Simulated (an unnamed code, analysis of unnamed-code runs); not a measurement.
## How often does P try the jump in CdP2 (Pna2_1)?

Aim: the prefactor of a hop in CdP2 (Pna2_1) (V_P hop (3.6 Å), charge +1) from the modes of the moving atom at the start and at the top of a path found beforehand. Model: a cell of 72 host atoms with 1 P taken out.

Main program and level: unnamed code; plane-wave PAW DFT, PBEsol; finite-difference force constants of the moving atom alone.

### 1. Starting point

The cell holds 71 atoms: 24 Cd and 47 P. Its edges and angles: a = 11.234 Å, b = 11.234 Å, c = 15.470 Å, α = 90.0°, β = 90.0°, γ = 122.7°. It derives from CdP2 (space group Pna2_1). Nearest the centre at fractional (0.249, 0.250, 0.551): P37 at 1.23 Å, P42 at 1.24 Å, P62 at 2.59 Å, P39 at 2.79 Å, Cd32 at 3.09 Å, Cd27 at 3.32 Å, Cd30 at 3.39 Å, Cd25 at 3.75 Å. The cell carries charge +1.

The cell's shortest repeat is 10.8 Å.

### 2. Vibrations of the moving atom at the start point

Harmonic transition-state theory takes the prefactor from the modes at the minimum and at the top. Only the moving atom is displaced, by 0.02 Å, which takes six displaced runs and a reference; the host's atoms are held.

qp1.start.modes/input.yaml reads:

```yaml
crystal:
  lattice:
    - [9.85872905, 5.38505584, 0.0]
    - [-9.85872905, 5.38505584, 0.0]
    - [0.0, 0.0, 15.46973576]
  atoms:
    - { symbol: Cd, position: [0.37339137, 0.03041035, 0.08240606] }
    - { symbol: Cd, position: [0.86973336, 0.52435319, 0.08237953] }
    - { symbol: Cd, position: [0.12110397, 0.48045296, 0.24829196] }
    - { symbol: Cd, position: [0.61880332, 0.9727629, 0.25443798] }
    - { symbol: Cd, position: [0.4678785, 0.62572889, 0.08332421] }
    - { symbol: Cd, position: [0.96827902, 0.12474783, 0.08208559] }
    - { symbol: Cd, position: [0.01990397, 0.872999, 0.24815683] }
    - { symbol: Cd, position: [0.51119878, 0.36534203, 0.25892021] }
    - { symbol: P, position: [0.36451731, 0.86860728, 0.20206621] }
    - { symbol: P, position: [0.85988458, 0.35985431, 0.20141899] }
    - { symbol: P, position: [0.13063562, 0.64295221, 0.03349541] }
    - { symbol: P, position: [0.63087021, 0.13546691, 0.03267972] }
    - { symbol: P, position: [0.13318124, 0.13347971, 0.19890636] }
    - { symbol: P, position: [0.62899006, 0.62570041, 0.20120555] }
    - { symbol: P, position: [0.35847891, 0.3674729, 0.03243513] }
    - { symbol: P, position: [0.856663, 0.86442228, 0.03409876] }
    - { symbol: P, position: [0.33686229, 0.2208819, 0.13636237] }
    - { symbol: P, position: [0.83272207, 0.71461607, 0.13624418] }
    - { symbol: P, position: [0.15263742, 0.28512491, 0.2968806] }
    - { symbol: P, position: [0.6488387, 0.77390257, 0.30287216] }
    - { symbol: P, position: [0.27836947, 0.66645365, 0.13640498] }
    - { symbol: P, position: [0.77505101, 0.15650639, 0.13814132] }
    - { symbol: P, position: [0.21751352, 0.85039692, 0.30506175] }
    - { symbol: P, position: [0.71363432, 0.33979353, 0.30482128] }
    - { symbol: Cd, position: [0.36198035, 0.0387292, 0.4280932] }
    - { symbol: Cd, position: [0.87395281, 0.52367721, 0.41731576] }
    - { symbol: Cd, position: [0.13664001, 0.46621463, 0.5797206] }
    - { symbol: Cd, position: [0.62619758, 0.97315026, 0.58270619] }
    - { symbol: Cd, position: [0.46160521, 0.61298166, 0.41490554] }
    - { symbol: Cd, position: [0.97260799, 0.1225708, 0.41221431] }
    - { symbol: Cd, position: [0.01240741, 0.83739891, 0.58548029] }
    - { symbol: Cd, position: [0.56259929, 0.40523645, 0.60609598] }
    - { symbol: P, position: [0.36917502, 0.86415205, 0.53326988] }
    - { symbol: P, position: [0.87686445, 0.36063916, 0.53260091] }
    - { symbol: P, position: [0.13133147, 0.64598623, 0.36674281] }
    - { symbol: P, position: [0.62418973, 0.13942534, 0.37236976] }
    - { symbol: P, position: [0.21851238, 0.17620732, 0.48549061] }
    - { symbol: P, position: [0.63502404, 0.63182739, 0.53023933] }
    - { symbol: P, position: [0.3314834, 0.34245036, 0.3811093] }
    - { symbol: P, position: [0.85391846, 0.86476764, 0.36481524] }
    - { symbol: P, position: [0.83552446, 0.7163582, 0.46440776] }
    - { symbol: P, position: [0.18293593, 0.26760834, 0.60819681] }
    - { symbol: P, position: [0.6571994, 0.7784231, 0.63384172] }
    - { symbol: P, position: [0.27993753, 0.6632413, 0.46688071] }
    - { symbol: P, position: [0.77980781, 0.15720163, 0.4686718] }
    - { symbol: P, position: [0.22345565, 0.8377729, 0.63717404] }
    - { symbol: P, position: [0.73305182, 0.33969591, 0.63651017] }
    - { symbol: Cd, position: [0.37686821, 0.02790231, 0.75131292] }
    - { symbol: Cd, position: [0.88122706, 0.52900727, 0.75208562] }
    - { symbol: Cd, position: [0.12780874, 0.47602762, 0.91953992] }
    - { symbol: Cd, position: [0.63191006, 0.97486124, 0.91512258] }
    - { symbol: Cd, position: [0.47463316, 0.6271674, 0.7507431] }
    - { symbol: Cd, position: [0.98611155, 0.13103053, 0.73504321] }
    - { symbol: Cd, position: [0.02594958, 0.87851966, 0.91651177] }
    - { symbol: Cd, position: [0.52594323, 0.37238795, 0.91736267] }
    - { symbol: P, position: [0.37047579, 0.86292272, 0.86707187] }
    - { symbol: P, position: [0.87088106, 0.36018261, 0.86630352] }
    - { symbol: P, position: [0.13630591, 0.63175953, 0.69835165] }
    - { symbol: P, position: [0.63604663, 0.13680361, 0.7009733] }
    - { symbol: P, position: [0.13731724, 0.13487257, 0.8612491] }
    - { symbol: P, position: [0.63937737, 0.63000213, 0.86553679] }
    - { symbol: P, position: [0.36251179, 0.36798192, 0.69758388] }
    - { symbol: P, position: [0.8612146, 0.8665408, 0.69603826] }
    - { symbol: P, position: [0.34271586, 0.22179294, 0.80010166] }
    - { symbol: P, position: [0.8423431, 0.72134961, 0.80070898] }
    - { symbol: P, position: [0.15582772, 0.27789665, 0.9671369] }
    - { symbol: P, position: [0.65592588, 0.77628824, 0.96766816] }
    - { symbol: P, position: [0.28232912, 0.65936585, 0.80389511] }
    - { symbol: P, position: [0.78993946, 0.15953523, 0.79900698] }
    - { symbol: P, position: [0.22030179, 0.84471676, 0.96727197] }
    - { symbol: P, position: [0.71995556, 0.33744996, 0.96701008] }
  symmetry: { detect: false }
total_charge: 1
basis:
  ecutwfc: 420
  xc_grid: 2
hamiltonian:
  xc: pbesol
kpoints:
  mp_grid: { grid: [1, 1, 1], shift: [0.25, 0.25, 0.25] }
scf:
  occupations: { method: fixed }
  max_iter: 100
phonons:
  supercell: [1, 1, 1]
  displaced_sites: [41]
  amplitude: 0.02
```

The run is started by

```bash
$ dft run input.yaml --threads 32 --pin off --max-ram 84787MiB --backend cuda --events-out ev --progress --plain --runs-dir out --max-vram 78GiB
```

Numbers of over 12 decimals in the logs are rounded to 6 here.

The log of the run:

```text
Engine: dft, aarch64-unknown-linux-gnu
[...]
Pseudopotential: Cd, paw, valence charge 20, recommended cutoff 420 eV (normal), Cd.paw
Pseudopotential: P, paw, valence charge 5, recommended cutoff 420 eV (normal), P.paw
Functional definition: PBEsol
[...]
Crystal: 71 atoms, lattice volume = 1642.571 Å³
Basis set: ecut = 420 eV, 32099 PW (Γ), exchange–correlation on 160×160×216 points (8 copies of the dense FFT grid, shifted against one another)
Bands: 429, of which v1, the nominal top of the filled ones, is band 357 counted from 1 (356 counted from 0)
[...]
k-points: 1
[...]
Functional: x = pbesol(κ = 0.804, μ = 0.123457), c = pbesol(β = 0.046)
SCF iter   1: F=—  HF=-231214.438129 eV  |F-HF|=—  |Δ(HF+E_count)|=         —  Δρ=5.11e-3  dr2=9.49e-1  ethr=1.77e-3  ⟨swp⟩=6.0  Hψ=1532  notcnv=0  defer=69
[...]
SCF iter   2: F=—  HF=-231214.193501 eV  |F-HF|=—  |Δ(HF+E_count)|=   2.45e-1  Δρ=2.01e-3  dr2=1.21e-1  ethr=1.33e-4  ⟨swp⟩=4.0  Hψ=832  notcnv=0  defer=70
[...]
SCF 1 converged in 11 iterations: F = -231214.183158 eV  dr2 = 7.50e-10
[...]
SCF 2 converged in 9 iterations: F = -231214.181411 eV  dr2 = 3.09e-11
[...]
SCF iter   6: F=-231214.181372 eV  HF=-231214.181372 eV  |F-HF|=5.82e-11  |Δ(HF+E_count)|=  1.75e-10  Δρ=3.30e-8  dr2=3.41e-11  ethr=1.00e-12  ⟨swp⟩=5.0  Hψ=1358  notcnv=0
[...]
SCF iter   9: F=-231214.181491 eV  HF=-231214.181491 eV  |F-HF|=0.00e0  |Δ(HF+E_count)|=  1.75e-10  Δρ=2.65e-8  dr2=2.21e-11  ethr=1.00e-12  ⟨swp⟩=5.0  Hψ=1384  notcnv=0
[...]
SCF 7 converged in 6 iterations: F = -231214.181357 eV  dr2 = 3.05e-11
SCF converged after 11 iterations
[...]
--- Phonons: 6 displaced members + reference (amplitude 0.02 Å, Σ member SCF iterations 45) ---
  symmetry images taken by strict's conditions (phonons.symmetry_images: auto; settled by no image being taken that strict refuses)
  force constants formed among 1 of 71 sites (P 41); the other 70 at rest. The modes move the named sites alone.
  the frequencies, the zero-point energy and the sums are of the block with the acoustic sum rule laid on its rows. Row sums over every site: 3.8e-5 eV/Å² at the most
  transpose residual: 1.8e-3 eV/Å²
  largest component of a force at the reference: 4.8e-3 eV/Å on a named site, 5.0e-3 eV/Å on a site at rest
  frequencies among the named sites at Γ of the cell (cm⁻¹): 237.80 267.42 326.50
  unstable modes among the named sites: 0
  frequencies as built, with no sum rule (cm⁻¹): 237.80 267.42 326.50
  zero-point energy: 0.051560 eV/cell   skipped modes (ω ≤ 0): 0
  not written: the harmonic force-constant file, the file of eigenvectors (these modes' are written with the force constants), the density of states and the dispersion, which are of every site
[...]
```

Elapsed: 4.8 s, on 1 × NVIDIA GB200 with 32 threads of Arm Neoverse V2, shared host; peak memory 2.3 GiB.

In the SCF lines HF is the Harris–Foulkes energy and dr2 the Hartree energy of the density residual, in eV; the loop may stop once dr2 is under the threshold and the program's other checks hold. Hψ counts applications of the Hamiltonian.

This step gave:

```yaml
free_energy: -231214.1832 eV
frequencies_of_moving_atom: 237.8, 267.4, 326.5 cm⁻¹ (negative: imaginary)
```

The three modes are 238, 267 and 326 cm⁻¹: all real, a minimum for this atom with the others held.

### 3. Vibrations of the moving atom at the top of the path

The same at the top, where the mode along the path should be imaginary.

qp1.top.modes/input.yaml reads:

```yaml
crystal:
  lattice:
    - [9.85872905, 5.38505584, 0.0]
    - [-9.85872905, 5.38505584, 0.0]
    - [0.0, 0.0, 15.46973576]
  atoms:
    - { symbol: Cd, position: [0.37312061, 0.02822386, 0.0845227] }
    - { symbol: Cd, position: [0.87099122, 0.52764228, 0.08326484] }
[... 16 atom lines left out ...]
    - { symbol: P, position: [0.15725511, 0.28426415, 0.296732] }
[... 5 atom lines left out ...]
    - { symbol: Cd, position: [0.36503909, 0.02398208, 0.41908722] }
[... 1 atom line left out ...]
    - { symbol: Cd, position: [0.13132383, 0.47332271, 0.58659304] }
[... 2 atom lines left out ...]
    - { symbol: Cd, position: [0.9735569, 0.12244013, 0.40936746] }
    - { symbol: Cd, position: [0.02959891, 0.8811856, 0.58495618] }
    - { symbol: Cd, position: [0.53002535, 0.39165641, 0.60442615] }
[... 4 atom lines left out ...]
    - { symbol: P, position: [0.17734304, 0.07532909, 0.47471123] }
    - { symbol: P, position: [0.63766391, 0.63500019, 0.53033913] }
    - { symbol: P, position: [0.35894518, 0.38077054, 0.36387489] }
[... 2 atom lines left out ...]
    - { symbol: P, position: [0.30362897, 0.29505209, 0.49462339] }
[... 19 atom lines left out ...]
    - { symbol: P, position: [0.32036316, 0.35041387, 0.69356977] }
[... 1 atom line left out ...]
    - { symbol: P, position: [0.3351097, 0.22886519, 0.799222] }
[... 6 atom lines left out ...]
    - { symbol: P, position: [0.7175651, 0.34109923, 0.96948392] }
  symmetry: { detect: false }
total_charge: 1
basis:
  ecutwfc: 420
  xc_grid: 2
hamiltonian:
  xc: pbesol
kpoints:
  mp_grid: { grid: [1, 1, 1], shift: [0.25, 0.25, 0.25] }
scf:
  occupations: { method: fixed }
  max_iter: 100
phonons:
  supercell: [1, 1, 1]
  displaced_sites: [41]
  amplitude: 0.02
```

The log of the run:

```text
[...]
Crystal: 71 atoms, lattice volume = 1642.571 Å³
Basis set: ecut = 420 eV, 32099 PW (Γ), exchange–correlation on 160×160×216 points (8 copies of the dense FFT grid, shifted against one another)
Bands: 429, of which v1, the nominal top of the filled ones, is band 357 counted from 1 (356 counted from 0)
[...]
k-points: 1
[...]
SCF iter   1: F=—  HF=-231212.965321 eV  |F-HF|=—  |Δ(HF+E_count)|=         —  Δρ=6.45e-3  dr2=2.30e0  ethr=1.77e-3  ⟨swp⟩=5.0  Hψ=1527  notcnv=0  defer=70
[...]
SCF iter   2: F=—  HF=-231212.511898 eV  |F-HF|=—  |Δ(HF+E_count)|=   4.53e-1  Δρ=2.57e-3  dr2=2.01e-1  ethr=3.22e-4  ⟨swp⟩=3.0  Hψ=571  notcnv=0  defer=70
[...]
SCF iter  14: F=-231212.480095 eV  HF=-231212.480095 eV  |F-HF|=0.00e0  |Δ(HF+E_count)|=  6.98e-10  Δρ=6.29e-8  dr2=1.45e-10  ethr=1.00e-12  ⟨swp⟩=18.0  Hψ=2685  notcnv=0
SCF 1 converged in 14 iterations: F = -231212.480095 eV  dr2 = 1.45e-10
[...]
WARN: the harmonic batch is taken at displacements of 0.01 Å and a dr2 threshold of 1.0e-9 eV from here on, in place of the typed 0.02 Å and 1.0e-9 eV, a step that its levels, its solves or its consta [...]
[...]
SCF 15 converged in 9 iterations: F = -231212.479951 eV  dr2 = 2.69e-11
[...]
SCF converged after 14 iterations
[...]
transpose residual: 3.3e-4 eV/Å²
[...]
frequencies among the named sites at Γ of the cell (cm⁻¹): -150.08 303.29 361.67
  unstable modes among the named sites: 1
  frequencies as built, with no sum rule (cm⁻¹): -150.08 303.29 361.66
  zero-point energy: 0.041222 eV/cell   skipped modes (ω ≤ 0): 1, of them read as no rigid motion or as one in doubt: 1 (1.000e0 modes/cell left out, lowest -150.08 cm⁻¹)
[...]
```

Elapsed: 9.5 s, on 1 × NVIDIA GB200 with 32 threads; peak memory 2.1 GiB.

This step gave:

```yaml
free_energy: -231212.4801 eV
frequencies_of_moving_atom: -150.1, 303.3, 361.7 cm⁻¹ (negative: imaginary)
```

The three modes are 150i, 303 and 362 cm⁻¹: one imaginary, a saddle of first order for this atom with the others held.

### 4. Attempt frequency and hop rate

Analysis of the runs above: harmonic transition-state theory from the moving atom's modes alone (Vineyard), PBEsol.

It gives:

```
attempt frequency : 5.675 THz
```

Hop rate against temperature:

```tsv
temperature (K)	hop rate (1/s)
200	6.9e-31
300	1.4e-16
400	2.0e-9
600	0.0281
800	106
1000	14821
```

### 5. Results

```
attempt frequency (attempt frequency and hop rate) : 5.67 THz
```

What this shows: The attempt frequency, the product of the three frequencies at the start over that of the two real ones at the top (Vineyard), is 5.7 THz. With the barrier of 1.70 eV it gives 2.8e-02 hops a second at 600 K along this one path; equivalent neighbouring sites multiply that. The host's atoms were held, though they move along the path too, so the prefactor is rough. Limits: one k-point off the zone centre stands for the whole zone; spin–orbit coupling, which can matter with heavy atoms, is left out.

[Logs are printed without paths, hosts, clocks, repeated set-up lines and the standing remarks that a program may print on its own settings, such as how far it seeks lower states.]

[Hosts, paths, dates, database ids (printed as entryN), source tags and the programs' standing remarks are cut or masked in the printed files.]
